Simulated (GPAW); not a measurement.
# Cost against accuracy in the optics of KBr

Settings are changed, step by step, from a base run on KBr.

Program: GPAW 26.7.0. Level of theory: DFT, PBE, plane-wave PAW (GPAW data sets), scalar-relativistic, RPA, optical limit. Results are calculated unless marked as measured.

## 1. The structure

It takes space group Fm-3m (No. 225, cubic). Conventional cell: a = 6.600 Å, b = 6.600 Å, c = 6.600 Å, α = 90.00°, β = 90.00°, γ = 90.00°. Br has 6 K at 3.30 Å nearest. K has 6 Br at 3.30 Å nearest. Farther neighbours and most contacts between anions are not listed.

As a file:

```cif
data_structure
_symmetry_space_group_name_H-M 'P 1'
_symmetry_Int_Tables_number 1
_cell_length_a 4.6669
_cell_length_b 4.6669
_cell_length_c 4.6669
_cell_angle_alpha 60.000
_cell_angle_beta 60.000
_cell_angle_gamma 60.000
_cell_volume 71.87
loop_
_atom_site_label
_atom_site_type_symbol
_atom_site_fract_x
_atom_site_fract_y
_atom_site_fract_z
_atom_site_occupancy
Br1 Br 0.50000 0.50000 0.50000 1
K2 K 0.00000 0.00000 0.00000 1
```

## 2. Ground state

First the ground state: is it a metal or has it a gap?

This step: DFT, PBE, plane-wave PAW (GPAW data sets), scalar-relativistic, ground state (GPAW 26.7.0).

Input file gs.py:

```python
from ase import Atoms
from ase.dft.bandgap import bandgap
from gpaw import GPAW, PW, FermiDirac

atoms = Atoms(['Br', 'K'],
              cell=[[0.000000000000, 3.300000000000, 3.300000000000],
                    [3.300000000000, 0.000000000000, 3.300000000000],
                    [3.300000000000, 3.300000000000, 0.000000000000]],
              scaled_positions=[[0.500000000000, 0.500000000000, 0.500000000000],
                                [0.000000000000, 0.000000000000, 0.000000000000]],
              pbc=[True, True, True])
atoms.calc = GPAW(mode=PW(450), xc='PBE', kpts={'size': (6, 6, 6), 'gamma': True},
                  occupations=FermiDirac(0.05), maxiter=150, txt='gs.txt')
print('energy (eV)', atoms.get_potential_energy())
print('Fermi level (eV)', atoms.calc.get_fermi_level())
print('valence electrons', atoms.calc.get_number_of_electrons())
print('gap (eV)', bandgap(atoms.calc, output=None)[0])
print('direct gap (eV)', bandgap(atoms.calc, direct=True, output=None)[0])
atoms.calc.write('gs.gpw')
```

Started as:

```console
$ OMP_NUM_THREADS=1 python gs.py
```

Numbers of over 12 decimals in the logs are rounded to 6 here.

The program printed:

```text
__  _  _
 | _ |_)|_||  |
 |__||  | ||/\| - 26.7.0

Versions:
  Python: 3.12.14
  ASE:    3.29.0
  Numpy:  2.5.5
  Scipy:  1.18.1
  Libxc:  7.0.0

Input parameters:
  mode=PW(ecut=450.000000),
  kpts=MonkhorstPack(size=(6, 6, 6), gamma=True),
  maxiter=150,
  occupations=Occupations(name='fermi-dirac', width=0.05, fixmagmom=False),
  xc=XC(name='PBE')

Diagonalizing LCAO Hamiltonian
Converting LCAO to pw mode

[...]
|          1 |       -12.477 |     2.000 |
|          2 |       -11.459 |     2.000 |
[...]
|          7 |        -0.198 |     2.000 |
|          8 |         4.244 |     0.000 |

Gap: 4.441 eV
Transition (v -> c):
  (s=0, k=0, n=7, [0.00, 0.00, 0.00]) -> (s=0, k=0, n=8, [0.00, 0.00, 0.00])
No difference between direct/indirect transitions

--- standard output ---
energy (eV) -6.361286
Fermi level (eV) 1.613030
valence electrons 16.0
gap (eV) 4.441477
direct gap (eV) 4.441477
[key lines of the parts left out:]
Converged in 9 steps
Free energy:      -6.361286
dipole moment: (-24.049596, -24.049596, -24.049596)  # |e|*Ang
```

Wall time 4.6 s (1 thread of Arm Neoverse V2, shared host); peak memory 0.14 GiB.

Numbers from this step:

```
energy                 : -6.361 eV
Fermi energy           : 1.613 eV
gap on the k-mesh      : 4.441 eV
direct gap on the mesh : 4.441 eV
electrons              : 16
```

There is a gap, 4.44 eV on this mesh (points off the mesh can give less), so no carriers' term is needed.

## 3. Bands for the response

The response needs many more empty bands than the density does.

This step: DFT, PBE, plane-wave PAW (GPAW data sets), scalar-relativistic, bands at fixed density (GPAW 26.7.0).

Input file nscf.py:

```python
from ase.dft.bandgap import bandgap
from gpaw import GPAW, FermiDirac

calc = GPAW('gs.gpw').fixed_density(kpts={'size': (16, 16, 16), 'gamma': True}, nbands=49, convergence={'bands': 43},
                                    occupations=FermiDirac(0.001), txt='nscf.txt')
print('gap (eV)', bandgap(calc, output=None)[0])
print('direct gap (eV)', bandgap(calc, direct=True, output=None)[0])
print('top band over the Fermi level (eV)', min(calc.get_eigenvalues(kpt=k)[42] for k in range(len(calc.get_ibz_k_points()))) - calc.get_fermi_level())
calc.write('full.gpw', mode='all')
```

Started as:

```console
$ OMP_NUM_THREADS=1 python nscf.py
```

The program printed:

```text
Diagonalizing LCAO Hamiltonian
Converting LCAO to pw mode
convergence criteria:
- Maximum integral of absolute [eigenst]ate change: 4e-08 eV^2 / valence electron
maximum number of iterations: 150

SCF iterations
|iter     |      energy | eigst |  dens |
|iter:   1||             | +3.77 |       |
|iter:   2||             | +2.46 |       |
|iter:   3||             | +1.38 |       |
[...]
|iter:  14||             | -7.06 |       |
|iter:  15||             | -7.32 |       |
|iter:  16||             | -7.55c|       |
SCF steps: 16
  __  _  _
 | _ |_)|_||  |
 |__||  | ||/\| - 26.7.0

Versions:
  Python: 3.12.14
  ASE:    3.29.0
  Numpy:  2.5.5
  Scipy:  1.18.1
  Libxc:  7.0.0

Input parameters:
  mode=PW(ecut=450.000000),
  convergence={'bands': 43},
  gpts=array([24, 24, 24]),
  kpts=MonkhorstPack(size=(16, 16, 16), gamma=True),
  maxiter=150,
  nbands=49,
  occupations=Occupations(name='fermi-dirac', width=0.001, fixmagmom=False),
  parallel={},
  xc=XC(name='PBE')

--- standard output ---
gap (eV) 4.441477
direct gap (eV) 4.441477
top band over the Fermi level (eV) 30.056777
```

The job ended after 3.9 min (1 thread; peak memory 0.36 GiB).

## 4. Dielectric function, RPA

Local fields let the induced charge screen the field inside the cell, which as a rule lowers ε, most along directions where the density is uneven.

This step: DFT, PBE, plane-wave PAW (GPAW data sets), scalar-relativistic, RPA, optical limit (GPAW 26.7.0).

Input file df.py:

```python
from gpaw.response.df import DielectricFunction

df = DielectricFunction('full.gpw', frequencies={'type': 'nonlinear', 'domega0': 0.03, 'omega2': 8},
                        ecut=50,
                        eta=0.1,
                        nbands=43,
                        txt='df.txt')
for direction in ['x']:
    df.get_dielectric_function(xc='RPA', direction=direction, filename=f'df_{direction}.csv')
```

Started as:

```console
$ OMP_NUM_THREADS=1 python df.py
```

The program printed:

```text
Using integrator: PointIntegrator
NonLinearFrequencyDescriptor(from 0.000 to 63.145 eV, 494 points)
Nonperiodic BCs:  [False False False]
Using integrator: PointIntegrator
NonLinearFrequencyDescriptor(from 0.000 to 63.145 eV, 494 points)
Nonperiodic BCs:  [False False False]

Calculating chi0 body with:
    Ground state adapter containing:
    Number of spins: 1
    Number of kpoints: 4096
    Number of irreducible kpoints: 145
    Number of completely occupied states: 8
    Number of partially occupied states: 8

    Linear response parametrization:
    q_c: [0.0, 0.0, 0.0]
[...]
Calculating chi0 optical extensions with:
    Ground state adapter containing:
    Number of spins: 1
    Number of kpoints: 4096
    Number of irreducible kpoints: 145
    Number of completely occupied states: 8
    Number of partially occupied states: 8

    Linear response parametrization:
    Number of frequency points: 494
    Planewave cutoff: 50.0
    Number of bands: 43
    Number of planewaves: 59
    Broadening (eta): 0.1
Integrating chi0 head and wings.

Symmetries of q_c:
    Direct symmetries (Uq -> q): 48
    Indirect symmetries (TUq -> q): 0
In total 48 allowed symmetries.

145 groups of equivalent kpoints. 96.4599609375% reduction.

Integral kind: spectral function wings
```

Run time: 26 s. Hardware: 1 thread; peak memory 0.3 GiB.

Read-outs, printed or worked out from the files:

| Quantity | Value |
| --- | --- |
| electronic dielectric constant ε∞, mean over x, y and z (by symmetry where fewer were run) | 2.357 |
| main peak of Im epsilon, first axis | 7.281 eV |

The Im ε, E ∥ x has structure finer than the step of the table below, so its rows give means over 1 eV, whole bins alone (the curve runs from 0 to 19.9 eV). Peaks (eV: height): 7.3: 2.98, 9.9: 2.50, 16.3: 1.33.

Values under the direct gap are tails of Lorentzian lines. Table of Im ε, E ∥ x by photon energy; means over each step:

| photon energy (eV) | Im ε, E ∥ x |
| --- | --- |
| 1 | 0.00378 |
| 2 | 0.00870 |
| 3 | 0.0175 |
| 4 | 0.0609 |
| 5 | 0.502 |
| 6 | 1.04 |
| 7 | 2.51 |
| 8 | 1.86 |
| 9 | 1.61 |
| 10 | 2.40 |
| 11 | 1.68 |
| 12 | 0.893 |
| 13 | 0.579 |
| 14 | 0.252 |
| 15 | 0.649 |
| 16 | 1.01 |
| 17 | 0.707 |
| 18 | 0.659 |
| 19 | 0.853 |

## 5. Coarser mesh, 8×8×8

The spectrum is a sum over the zone, so the mesh is the first thing to converge.

This step: DFT, PBE, plane-wave PAW (GPAW data sets), scalar-relativistic, bands at fixed density (GPAW 26.7.0).

nscf.py, as its differences from that of step 3:

```diff
@@ -3,3 +3,3 @@
 
-calc = GPAW('gs.gpw').fixed_density(kpts={'size': (16, 16, 16), 'gamma': True}, nbands=49, convergence={'bands': 43},
+calc = GPAW('gs.gpw').fixed_density(kpts={'size': (8, 8, 8), 'gamma': True}, nbands=49, convergence={'bands': 43},
                                     occupations=FermiDirac(0.001), txt='nscf.txt')
```

Started as:

```console
$ OMP_NUM_THREADS=1 python nscf.py
```

The program printed:

```text
Diagonalizing LCAO Hamiltonian
Converting LCAO to pw mode
convergence criteria:
- Maximum integral of absolute [eigenst]ate change: 4e-08 eV^2 / valence electron
maximum number of iterations: 150

SCF iterations
|iter     |      energy | eigst |  dens |
|iter:   1||             | +3.77 |       |
|iter:   2||             | +2.47 |       |
|iter:   3||             | +1.38 |       |
[...]
|iter:  18||             | -7.11 |       |
|iter:  19||             | -7.26 |       |
|iter:  20||             | -7.40c|       |
SCF steps: 20
  __  _  _
 | _ |_)|_||  |
 |__||  | ||/\| - 26.7.0

Versions:
  Python: 3.12.14
  ASE:    3.29.0
  Numpy:  2.5.5
  Scipy:  1.18.1
  Libxc:  7.0.0

Input parameters:
  mode=PW(ecut=450.000000),
  convergence={'bands': 43},
  gpts=array([24, 24, 24]),
  kpts=MonkhorstPack(size=(8, 8, 8), gamma=True),
  maxiter=150,
  nbands=49,
  occupations=Occupations(name='fermi-dirac', width=0.001, fixmagmom=False),
  parallel={},
  xc=XC(name='PBE')

--- standard output ---
gap (eV) 4.441477
direct gap (eV) 4.441477
top band over the Fermi level (eV) 30.056777
```

It took 55 s on 1 thread; peak memory 0.19 GiB.

Against step 3 (now k-mesh 8×8×8), the gap on the k-mesh stays at 4.44 eV.

## 6. Dielectric function on the coarser mesh, 8×8×8

A change of the response mesh tests the sum over the zone.

This step: DFT, PBE, plane-wave PAW (GPAW data sets), scalar-relativistic, RPA, optical limit (GPAW 26.7.0).

df.py is that of step 4.

Started as:

```console
$ OMP_NUM_THREADS=1 python df.py
```

The program printed:

```text
Using integrator: PointIntegrator
NonLinearFrequencyDescriptor(from 0.000 to 63.145 eV, 494 points)
Nonperiodic BCs:  [False False False]
Using integrator: PointIntegrator
NonLinearFrequencyDescriptor(from 0.000 to 63.145 eV, 494 points)
Nonperiodic BCs:  [False False False]

Calculating chi0 body with:
    Ground state adapter containing:
    Number of spins: 1
    Number of kpoints: 512
    Number of irreducible kpoints: 29
    Number of completely occupied states: 8
    Number of partially occupied states: 8

    Linear response parametrization:
    q_c: [0.0, 0.0, 0.0]
[...]
Calculating chi0 optical extensions with:
    Ground state adapter containing:
    Number of spins: 1
    Number of kpoints: 512
    Number of irreducible kpoints: 29
    Number of completely occupied states: 8
    Number of partially occupied states: 8

    Linear response parametrization:
    Number of frequency points: 494
    Planewave cutoff: 50.0
    Number of bands: 43
    Number of planewaves: 59
    Broadening (eta): 0.1
Integrating chi0 head and wings.

Symmetries of q_c:
    Direct symmetries (Uq -> q): 48
    Indirect symmetries (TUq -> q): 0
In total 48 allowed symmetries.

29 groups of equivalent kpoints. 94.3359375% reduction.

Integral kind: spectral function wings
```

Elapsed: 7.2 s, on 1 thread; peak memory 0.28 GiB.

This step gave:

```
main peak of Im epsilon, first axis : 7.196 eV
```

The Im ε has structure finer than the step of the table below, so its rows give means over 0.5 eV, whole bins alone (the curve runs from 0 to 19.9 eV). Peaks (eV: height): base run 7.27: 2.98, 9.89: 2.50, 16.34: 1.33; dielectric function on the coarser mesh, 8×8×8 5.77: 1.32, 6.66: 2.35, 7.21: 3.32, 10.10: 2.83, 10.59: 2.50, 16.23: 1.26, 19.21: 0.929.

The runs together. Table of Im ε by photon energy; means over each step:

| photon energy (eV) | base run | dielectric function on the coarser mesh, 8×8×8 |
| --- | --- | --- |
| 0.5 | 0.00182 | 0.00182 |
| 1.0 | 0.00375 | 0.00375 |
| 1.5 | 0.00594 | 0.00594 |
| 2.0 | 0.00860 | 0.00860 |
| 2.5 | 0.0121 | 0.0121 |
| 3.0 | 0.0171 | 0.0171 |
| 3.5 | 0.0255 | 0.0255 |
| 4.0 | 0.0462 | 0.0481 |
| 4.5 | 0.216 | 0.172 |
| 5.0 | 0.528 | 0.580 |
| 5.5 | 0.720 | 0.711 |
| 6.0 | 0.970 | 0.892 |
| 6.5 | 1.66 | 1.85 |
| 7.0 | 2.64 | 2.60 |
| 7.5 | 2.66 | 2.60 |
| 8.0 | 1.79 | 1.76 |
| 8.5 | 1.29 | 1.34 |
| 9.0 | 1.52 | 1.48 |
| 9.5 | 2.26 | 2.27 |
| 10.0 | 2.46 | 2.53 |
| 10.5 | 2.29 | 2.26 |
| 11.0 | 1.73 | 1.73 |
| 11.5 | 0.983 | 0.963 |
| 12.0 | 0.860 | 0.868 |
| 12.5 | 0.884 | 0.871 |
| 13.0 | 0.566 | 0.579 |
| 13.5 | 0.270 | 0.254 |
| 14.0 | 0.204 | 0.202 |
| 14.5 | 0.420 | 0.436 |
| 15.0 | 0.633 | 0.617 |
| 15.5 | 0.861 | 0.881 |
| 16.0 | 0.980 | 1.01 |
| 16.5 | 1.11 | 1.02 |
| 17.0 | 0.656 | 0.734 |
| 17.5 | 0.563 | 0.543 |
| 18.0 | 0.654 | 0.643 |
| 18.5 | 0.814 | 0.815 |
| 19.0 | 0.881 | 0.904 |
| 19.5 | 0.732 | 0.694 |

ε∞ stays at 2.36 and the main peak goes from 7.28 to 7.20 eV, in 24 % of the base run's time with the bands' step included (this step alone took 7.2 s, against 26 s).

## 7. What came out

```
electronic dielectric constant ε∞, mean over x, y and z (by symmetry where fewer were run) (RPA) : 2.36
main peak of Im epsilon, first axis                                                              : 7.28 eV
```

**Reading.** ε∞ changes by under 1 % in “dielectric function on the coarser mesh, 8×8×8”. On the mesh the gap is 4.44 eV and the least direct gap 4.44 eV. Excitons and phonon-assisted transitions are missing; PBE gaps are as a rule too small, which pulls the onset down and ε∞ up. The sum runs over mesh points, so small or evenly spaced maxima can still be ripples of the mesh.

[Machine, clock and banner lines and Python warnings are left out of the logs.]

[Logs are printed without paths, hosts, clocks, repeated set-up lines and the standing remarks that a program may print on its own settings, such as how far it seeks lower states.]

[Hosts, paths, dates, database ids (printed as entryN), source tags and the programs' standing remarks are cut or masked in the printed files.]
